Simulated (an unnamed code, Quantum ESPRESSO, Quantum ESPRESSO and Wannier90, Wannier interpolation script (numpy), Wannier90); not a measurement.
## Berry curvature and Hall response of VAu4

How large a transverse current does the Berry curvature of VAu4 drive, and how does it follow the filling?

Main program and level: Quantum ESPRESSO and Wannier90; PBE, plane waves, spinors with spin–orbit coupling; Wannier interpolation.

**1. Set-up**

Symmetry: I4/m, No. 87, tetragonal system. Conventional cell: a = 6.491 Å, b = 6.491 Å, c = 4.030 Å, α = 90.00°, β = 90.00°, γ = 90.00°. Nearest to V lie 12 Au at 2.86 to 2.90 Å. Nearest to Au lie 9 Au at 2.83 to 2.98 Å and 3 V at 2.86 to 2.90 Å. Farther neighbours are not listed.

The cell is taken from the Materials Project. The cell comes from a database of computed structures and need not be a phase that has been made.

**2. The state with spin–orbit coupling**

Without spin–orbit coupling the anomalous Hall conductivity of a collinear magnet vanishes, so the run uses two-component states. It also sets the energy scale for the windows of the Wannier step. With the coupling on, the direction of the moments lowers the symmetry and decides which components may be finite.

Starting order: parallel moments, majority spin along (1.00, 0.00, 0.00).

scf.in reads:

```
&control
  calculation = 'scf', prefix = 'w', outdir = './tmp', pseudo_dir = './pseudo'
/
&system
  ibrav = 0, nat = 5, ntyp = 2
  ecutwfc = 71
  occupations = 'smearing', smearing = 'fd', degauss = 0.003675
  nbnd = 133
  noncolin = .true., lspinorb = .true.
  starting_magnetization(1) = 0.173, angle1(1) = 90.0000, angle2(1) = 0.0000
/
&electrons
  conv_thr = 1e-09, mixing_beta = 0.4, mixing_mode = 'plain', electron_maxstep = 100
/
CELL_PARAMETERS angstrom
 -3.24552517 3.24552517 2.01502802
 3.24552517 -3.24552517 2.01502802
 3.24552517 3.24552517 -2.01502802
ATOMIC_SPECIES
 V 1.0 V.upf
 Au 1.0 Au.upf
ATOMIC_POSITIONS crystal
 V 0.00000000 0.00000000 0.00000000
 Au 0.60341642 0.20474355 0.80815997
 Au 0.39658358 0.79525645 0.19184003
 Au 0.20474355 0.39658358 0.60132713
 Au 0.79525645 0.60341642 0.39867287
K_POINTS automatic
 6 6 6 0 0 0
```

On the command line:

```bash
OMP_NUM_THREADS=1 mpirun -n 8 pw.x -nk 8 -in scf.in > scf.out
```

What it wrote:

```text
[excerpt: banner, timings and solver notes left out]
Program PWSCF v.7.5 starts
     bravais-lattice index     =            0
     lattice parameter (alat)  =       9.4726  a.u.
     unit-cell volume          =     572.9380 (a.u.)^3
     number of atoms/cell      =            5
     number of atomic types    =            2
     number of electrons       =        89.00
     number of Kohn-Sham states=          133
     kinetic-energy cutoff     =      71.0000  Ry
     charge density cutoff     =     284.0000  Ry
     scf convergence threshold =      1.0E-09
     mixing beta               =       0.4000
     number of iterations used =            8  plain     mixing
     Exchange-correlation= PBE
                           (   1   4   3   4   0   0   0)
     Noncollinear calculation with spin-orbit
     celldm(1)=   9.472638  celldm(2)=   0.000000  celldm(3)=   0.000000
     celldm(4)=   0.000000  celldm(5)=   0.000000  celldm(6)=   0.000000
     crystal axes: (cart. coord. in units of alat)
               a(1) = (  -0.647460   0.647460   0.401984 )
               a(2) = (   0.647460  -0.647460   0.401984 )
               a(3) = (   0.647460   0.647460  -0.401984 )
     reciprocal axes: (cart. coord. in units 2 pi/alat)
               b(1) = (  0.000000  0.772249  1.243830 )
               b(2) = (  0.772249  0.000000  1.243830 )
               b(3) = (  0.772249  0.772249  0.000000 )
     PseudoPot. # 1 for V  read from file:
     ./pseudo/V.upf
     Pseudo is Norm-conserving + core correction, Zval = 13.0
     Generated using ONCVPSP code by D. R. Hamann
     PseudoPot. # 2 for Au read from file:
     ./pseudo/Au.upf
     Pseudo is Norm-conserving + core correction, Zval = 19.0
     Generated using ONCVPSP code by D. R. Hamann
     atomic species   valence    mass     pseudopotential
     V                13.00     1.00000     V ( 1.00)
     Au               19.00     1.00000     Au( 1.00)
      4 Sym. Ops., with inversion, found
   Cartesian axes
     site n.     atom                  positions (alat units)
         1        V      tau(   1) = (   0.0000000   0.0000000   0.0000000  )
         2        Au     tau(   2) = (   0.2651265   0.7813759  -0.0000000  )
         3        Au     tau(   3) = (   0.3823334  -0.1339160   0.4019842  )
         4        Au     tau(   4) = (   0.5135439   0.2651265  -0.0000000  )
         5        Au     tau(   5) = (   0.1339160   0.3823334   0.4019842  )
     number of k points=    68  Fermi-Dirac smearing, width (Ry)=  0.0037
[... cut ...]
    32.5679  32.5820  33.5145  33.6679  34.4798  34.6642  35.1011  35.2868
    36.0683  36.2334  36.5511  36.6269  37.0871
          k =-0.1287 0.6435 0.0000 (  5786 PWs)   bands (ev):
   -86.2151 -86.2142 -86.2112 -86.2106 -86.2100 -86.2085 -86.2062 -86.2046
   -49.8947 -49.8944 -49.8880 -49.8876 -49.8755 -49.8732 -49.8713 -49.8698
   -45.7610 -43.7532 -33.4393 -33.4387 -33.3997 -33.3978 -33.3865 -33.3843
   -33.3629 -33.3590 -33.3439 -33.3427 -33.3313 -33.3300 -33.3100 -33.3089
   -33.2837 -33.2776 -19.9576 -19.7098 -19.3408 -17.8065 -17.5362 -17.3356
    12.2000  12.2064  12.3936  12.4133  12.5749  12.6177  12.7902  12.8020
    12.9593  12.9696  13.0451  13.1252  13.2119  13.2265  13.5440  13.5872
    13.7498  13.7748  14.2536  14.2662  14.4282  14.4317  14.8318  14.8725
    15.4109  15.4559  15.8776  15.8937  16.1089  16.1173  16.1941  16.2034
    16.2387  16.2408  16.5460  16.5569  16.8069  16.8321  16.8380  16.8465
    17.1053  17.1394  17.4141  17.4194  17.8735  17.9765  18.4176  18.7637
    19.3618  19.4450  19.7695  19.8355  20.2976  20.4146  21.1626  21.2237
    21.5512  21.6464  21.9044  22.1008  25.6662  25.8560  28.0338  28.1267
    28.2839  28.3833  29.2699  29.3828  29.7138  29.7709  29.8717  29.9805
    30.5268  30.6165  31.1579  31.2340  31.4487  31.6336  32.2930  32.3450
    32.5859  32.8088  32.9588  33.2229  33.8962  34.0944  34.7595  34.8995
    35.8452  36.0103  36.7489  36.7876  36.8527
     the Fermi energy is    19.4944 ev
!    total energy              =   -1329.24802625 Ry
     estimated scf accuracy    <          6.3E-10 Ry
     smearing contrib. (-TS)   =      -0.00273546 Ry
     internal energy E=F+TS    =   -1329.24529079 Ry
     The total energy is F=E-TS. E is the sum of the following terms:
     one-electron contribution =    -398.87008810 Ry
     hartree contribution      =     245.88887837 Ry
     xc contribution           =    -225.62775232 Ry
     ewald contribution        =    -950.63632875 Ry
     total magnetization       =     1.97     0.00     0.00 Bohr mag/cell
     absolute magnetization    =     2.27 Bohr mag/cell
     convergence has been achieved in  20 iterations
     XML data file, charge density, pseudopotentials, collected wavefunctions
     Called by init_run:
     Called by electrons:
     Called by c_bands:
     Called by *egterg:
     Called by h_psi:
                                        0.00s GPU  (     723 calls)
     General routines
     Parallel routines
=------------------------------------------------------------------------------=
   JOB DONE.
=------------------------------------------------------------------------------=
=------------------------------------------------------------------------------=
   JOB DONE.
=------------------------------------------------------------------------------=
```

Wall time 21 min (8 MPI ranks of Intel Xeon at 2.70GHz, shared host); 2.7 h of CPU time.

Read from the output:

- Fermi energy: 19.49 eV
- magnetization: 1.97, 0, 0 μB
- absolute magnetization: 2.27 μB

Spin moment in the sphere by atom:

| atom | x (μB) | y (μB) | z (μB) | size |
| --- | --- | --- | --- | --- |
| V1 | 1.90 | 0.00 | 0.00 | 1.90 |
| Au2 | -0.01 | 0.00 | 0.00 | 0.01 |
| Au3 | -0.01 | 0.00 | 0.00 | 0.01 |
| Au4 | -0.01 | 0.00 | 0.00 | 0.01 |
| Au5 | -0.01 | 0.00 | 0.00 | 0.01 |

The run ends ferromagnetic, in the typed pattern.

**3. States along a path**

A path that lies mostly off the mesh serves as the test of the interpolation.

bands.in reads:

```
&control
  calculation = 'bands', prefix = 'w', outdir = './tmp', pseudo_dir = './pseudo', verbosity = 'low'
/
&system
  ibrav = 0, nat = 5, ntyp = 2
  ecutwfc = 71
  occupations = 'smearing', smearing = 'fd', degauss = 0.003675
  nbnd = 133
  noncolin = .true., lspinorb = .true.
  starting_magnetization(1) = 0.173, angle1(1) = 90.0000, angle2(1) = 0.0000
/
&electrons
  conv_thr = 1e-09, mixing_beta = 0.4, mixing_mode = 'plain', electron_maxstep = 100, diago_full_acc = .true.
/
CELL_PARAMETERS angstrom
 -3.24552517 3.24552517 2.01502802
 3.24552517 -3.24552517 2.01502802
 3.24552517 3.24552517 -2.01502802
ATOMIC_SPECIES
 V 1.0 V.upf
 Au 1.0 Au.upf
ATOMIC_POSITIONS crystal
 V 0.00000000 0.00000000 0.00000000
 Au 0.60341642 0.20474355 0.80815997
 Au 0.39658358 0.79525645 0.19184003
 Au 0.20474355 0.39658358 0.60132713
 Au 0.79525645 0.60341642 0.39867287
K_POINTS crystal_b
6
 0.00000000 0.00000000 0.00000000 10
 -0.50000000 0.50000000 0.00000000 10
 -0.50000000 0.50000000 0.50000000 10
 0.00000000 0.00000000 0.00000000 10
 -0.34636786 -0.34636786 0.34636786 10
 -0.65363214 0.34636786 0.65363214 10
```

On the command line:

```bash
OMP_NUM_THREADS=1 mpirun -n 8 pw.x -nk 8 -in bands.in > bands.out
```

What it wrote:

```text
[excerpt: banner, timings and solver notes left out]
[banner, memory and clock lines left out]
     bravais-lattice index     =            0
     lattice parameter (alat)  =       9.4726  a.u.
     unit-cell volume          =     572.9380 (a.u.)^3
     number of atoms/cell      =            5
     number of atomic types    =            2
     number of electrons       =        89.00
     number of Kohn-Sham states=          133
     kinetic-energy cutoff     =      71.0000  Ry
     charge density cutoff     =     284.0000  Ry
     Exchange-correlation= PBE
[...]
17.1291  17.1502  17.7045  17.7867  17.8581  17.8728  18.0951  18.1146
    19.0540  19.2149  19.4997  19.6076  19.9485  19.9974  20.0087  20.8762
    21.2283  21.2364  21.5552  21.9628  25.9836  26.0556  26.1364  26.1937
    26.4781  26.4826  27.6041  27.9617  30.1629  30.2293  31.8803  31.9272
    31.9544  32.1268  32.6213  32.7123  32.7976  32.8574  33.1872  33.2462
    33.6461  33.6635  33.7050  33.7530  33.8792  33.8872  34.0972  34.1086
    34.2127  34.3080  35.7775  35.9638  36.6459
     XML data file, pseudopotentials, collected wavefunctions
                                        0.00s GPU  (     344 calls)
                                        0.00s GPU  (     344 calls)
```

Wall time 3.6 min (8 MPI ranks).

**4. Non-self-consistent run**

This interface needs every point of a uniform mesh, without symmetry, and many empty states for the outer window.

nscf.in reads:

```
&control
  calculation = 'nscf', prefix = 'w', outdir = './tmp', pseudo_dir = './pseudo', verbosity = 'low'
/
&system
  ibrav = 0, nat = 5, ntyp = 2
  ecutwfc = 71
  occupations = 'smearing', smearing = 'fd', degauss = 0.003675
  nbnd = 222
  noncolin = .true., lspinorb = .true.
  starting_magnetization(1) = 0.173, angle1(1) = 90.0000, angle2(1) = 0.0000
  nosym = .true., noinv = .true.
/
&electrons
  conv_thr = 1e-09, mixing_beta = 0.4, mixing_mode = 'plain', electron_maxstep = 100, diago_full_acc = .true.
/
CELL_PARAMETERS angstrom
 -3.24552517 3.24552517 2.01502802
 3.24552517 -3.24552517 2.01502802
 3.24552517 3.24552517 -2.01502802
ATOMIC_SPECIES
 V 1.0 V.upf
 Au 1.0 Au.upf
ATOMIC_POSITIONS crystal
 V 0.00000000 0.00000000 0.00000000
 Au 0.60341642 0.20474355 0.80815997
 Au 0.39658358 0.79525645 0.19184003
 Au 0.20474355 0.39658358 0.60132713
 Au 0.79525645 0.60341642 0.39867287
K_POINTS crystal
64
 0.0000000000 0.0000000000 0.0000000000 0.01562500
 0.0000000000 0.0000000000 0.2500000000 0.01562500
 0.0000000000 0.0000000000 0.5000000000 0.01562500
 ... (the rest of the uniform mesh)
```

On the command line:

```bash
OMP_NUM_THREADS=1 mpirun -n 8 pw.x -nk 8 -in nscf.in > nscf.out
```

What it wrote:

```text
[excerpt: banner, timings and solver notes left out]
[banner, memory and clock lines left out]
     bravais-lattice index     =            0
     lattice parameter (alat)  =       9.4726  a.u.
     unit-cell volume          =     572.9380 (a.u.)^3
     number of atoms/cell      =            5
     number of atomic types    =            2
     number of electrons       =        89.00
     number of Kohn-Sham states=          222
     kinetic-energy cutoff     =      71.0000  Ry
     charge density cutoff     =     284.0000  Ry
[...]
51.4670  51.4682  51.6768  51.6805  52.2666  52.4366  52.9301  53.0361
    53.4175  53.5377  54.1908  54.1910  54.4211  54.4221  54.7454  54.9339
    55.2457  55.3577  55.4134  55.4447  55.7461  55.7878  56.4085  56.5993
    58.2461  58.4351  59.3748  59.4512  59.5415  59.5774  59.5776  59.6143
    59.6724  59.6839  60.2707  60.4944  60.7737  60.7746
     the Fermi energy is    19.5122 ev
     (compare with:    19.4944 eV, computed in scf)
     XML data file, pseudopotentials, collected wavefunctions
                                        0.00s GPU  (     286 calls)
                                        0.00s GPU  (     286 calls)
```

It took 7.6 min on 8 MPI ranks; 61 min of CPU time.

**5. The interface to Wannier90**

Overlaps between neighbouring points give spreads and the position operator; the spin matrices serve the spin current.

pw2wan.in reads:

```
&inputpp
  outdir = './tmp', prefix = 'w', seedname = 'w'
  write_mmn = .true., write_amn = .true., write_spn = .true., spn_formatted = .true.
/
```

On the command line:

```bash
OMP_NUM_THREADS=1 mpirun -n 8 pw2wannier90.x -in pw2wan.in > pw2wannier90.out
```

What it wrote:

```text
[excerpt: banner, timings and solver notes left out]
[banner, memory and clock lines left out]
     Reading nscf_save data
     ./tmp/w.save/
     IMPORTANT: XC functional enforced from input :
     Exchange-correlation= PBE
                           (   1   4   3   4   0   0   0)
     Any further DFT definition will be discarded
     Please, verify this is what you really want
     Reading collected, re-writing distributed wavefunctions
      Spin CASE ( non-collinear )
  Wannier mode is: standalone
  -----------------
  *** Reading nnkp
  -----------------
[...]
0.000000    0.000000    0.000000  1  1  1    1.000000
[... cut ...]
  *** Compute  A projections
  Number of local k points =       64
  AMN calculated
  ---------------
  *** Compute  M
  ---------------
  Number of local k points =       64
  MMN calculated
  ------------------
  *** Compute  Spin
  ------------------
  Number of local k points =       64
  SPIN calculated
  *** Orbital terms are not computed
  *** SHC terms are not computed
  ----------------
  *** Write bands
  ----------------
  *** Plot info is not printed
  *** Parity info is not printed
  ------------
  *** Stop pp
  ------------
     Internal routines:
     Internal routines:
```

Run time: 2 min. Hardware: 8 MPI ranks.

**6. Wannier90**

The subspace is chosen for smoothness across the zone with the frozen states kept; with no localisation steps the functions are the projections of the trial orbitals on that subspace.

w.win reads:

```
num_wann = 90
num_bands = 182
exclude_bands = 1-40
dis_win_max = 58.73
dis_froz_max = 22.49
dis_num_iter = 40
dis_conv_tol = 1e-7
dis_mix_ratio = 0.8
num_iter = 0
conv_tol = 1e-6
conv_window = 4
num_print_cycles = 50
guiding_centres = true
spinors = true
spn_formatted = true
write_u_matrices = true
begin projections
f=0.000000,0.000000,0.000000:s;p;d
f=0.603416,0.204744,0.808160:s;p;d
f=0.396584,0.795256,0.191840:s;p;d
f=0.204744,0.396584,0.601327:s;p;d
f=0.795256,0.603416,0.398673:s;p;d
end projections
begin unit_cell_cart
ang
 -3.24552517 3.24552517 2.01502802
 3.24552517 -3.24552517 2.01502802
 3.24552517 3.24552517 -2.01502802
end unit_cell_cart
begin atoms_frac
V 0.00000000 0.00000000 0.00000000
Au 0.60341642 0.20474355 0.80815997
Au 0.39658358 0.79525645 0.19184003
Au 0.20474355 0.39658358 0.60132713
Au 0.79525645 0.60341642 0.39867287
end atoms_frac
mp_grid = 4 4 4
begin kpoints
 0.0000000000 0.0000000000 0.0000000000
 0.0000000000 0.0000000000 0.2500000000
 0.0000000000 0.0000000000 0.5000000000
 ... (the rest of the uniform mesh)
end kpoints
```

On the command line:

```bash
OMP_NUM_THREADS=1 mpirun -n 8 wannier90.x w > wannier90.out
```

What it wrote:

```text
[excerpt: banners, tables of k-points and intermediate centres left out]
                                    SYSTEM
                                    ------
                              Lattice Vectors (Ang)
                    a_1    -3.245525   3.245525   2.015028
                    a_2     3.245525  -3.245525   2.015028
                    a_3     3.245525   3.245525  -2.015028
                   Unit Cell Volume:      84.90066  (Ang^3)
                        Reciprocal-Space Vectors (Ang^-1)
                    b_1     0.000000   0.967977   1.559081
                    b_2     0.967977   0.000000   1.559081
                    b_3     0.967977   0.967977   0.000000
 *----------------------------------------------------------------------------*
 |   Site       Fractional Coordinate          Cartesian Coordinate (Ang)     |
 +----------------------------------------------------------------------------+
 | v    1   0.00000   0.00000   0.00000   |    0.00000   0.00000   0.00000    |
 | au   1   0.60342   0.20474   0.80816   |    1.32900   3.91681   0.00000    |
 | au   2   0.39658   0.79526   0.19184   |    1.91652  -0.67128   2.01503    |
 | au   3   0.20474   0.39658   0.60133   |    2.57424   1.32900  -0.00000    |
 | au   4   0.79526   0.60342   0.39867   |    0.67128   1.91652   2.01503    |
[... cut ...]
  WF centre and spread   72  (  2.573631,  1.327533, -0.000011 )     0.79460869
  WF centre and spread   73  (  0.673351,  1.912130,  2.015057 )     1.83102321
  WF centre and spread   74  (  0.673351,  1.912130,  2.014998 )     1.83102322
  WF centre and spread   75  (  0.658142,  1.929332,  2.015365 )     1.97771562
  WF centre and spread   76  (  0.658142,  1.929332,  2.014710 )     1.97771563
  WF centre and spread   77  (  0.687505,  1.929960,  2.015108 )     2.01575130
  WF centre and spread   78  (  0.687505,  1.929960,  2.014966 )     2.01575129
  WF centre and spread   79  (  0.663538,  1.937749,  2.015204 )     2.01085839
  WF centre and spread   80  (  0.663538,  1.937749,  2.014869 )     2.01085839
  WF centre and spread   81  (  0.670968,  1.917857,  2.015053 )     0.80088561
  WF centre and spread   82  (  0.670968,  1.917857,  2.014978 )     0.80088562
  WF centre and spread   83  (  0.669118,  1.917373,  2.015026 )     0.78160899
  WF centre and spread   84  (  0.669118,  1.917373,  2.015015 )     0.78160899
  WF centre and spread   85  (  0.671442,  1.916541,  2.015081 )     0.78641981
  WF centre and spread   86  (  0.671442,  1.916541,  2.014959 )     0.78641981
  WF centre and spread   87  (  0.671358,  1.918462,  2.015015 )     0.79861363
  WF centre and spread   88  (  0.671358,  1.918462,  2.015043 )     0.79861363
  WF centre and spread   89  (  0.671895,  1.917992,  2.015018 )     0.79460869
  WF centre and spread   90  (  0.671895,  1.917992,  2.015039 )     0.79460869
  Sum of centres and spreads (116.838906,116.838906, 72.541009 )   118.25241897
         Spreads (Ang^2)       Omega I      =    68.299019592
        ================       Omega D      =     0.000727820
                               Omega OD     =    49.952671560
    Final Spread (Ang^2)       Omega Total  =   118.252418972
 Writing checkpoint file w.chk... done
 *---------------------------------------------------------------------------*
 |                               PLOTTING                                    |
 *---------------------------------------------------------------------------*
 *===========================================================================*
 *===========================================================================*
 All done: wannier90 exiting
```

Wannier90's subspace iteration was stopped at its cap, which is common practice; the check of the interpolation is the first test of the model.

Read from the output:

* gauge-invariant spread: 68.30 Å²
* diagonal spread: 7.28e-4 Å²
* off-diagonal spread: 49.95 Å²
* total spread: 118.3 Å²

[end of part 1 of 4]

[Logs and program files are shortened in this print: banners, set-up blocks, solver, clock and traceback lines can be left out without a mark of their own.]

[Logs are printed without paths, hosts, clocks, repeated set-up lines and the standing remarks that a program may print on its own settings, such as how far it seeks lower states.]

[Hosts, paths, dates, database ids (printed as entryN), source tags and the programs' standing remarks are cut or masked in the printed files.]

[Where a cell is said to come from a database of computed structures, the database is the Materials Project.]

[Lattice constants of own cells that a recipe calls measured were typed without a cited source.]
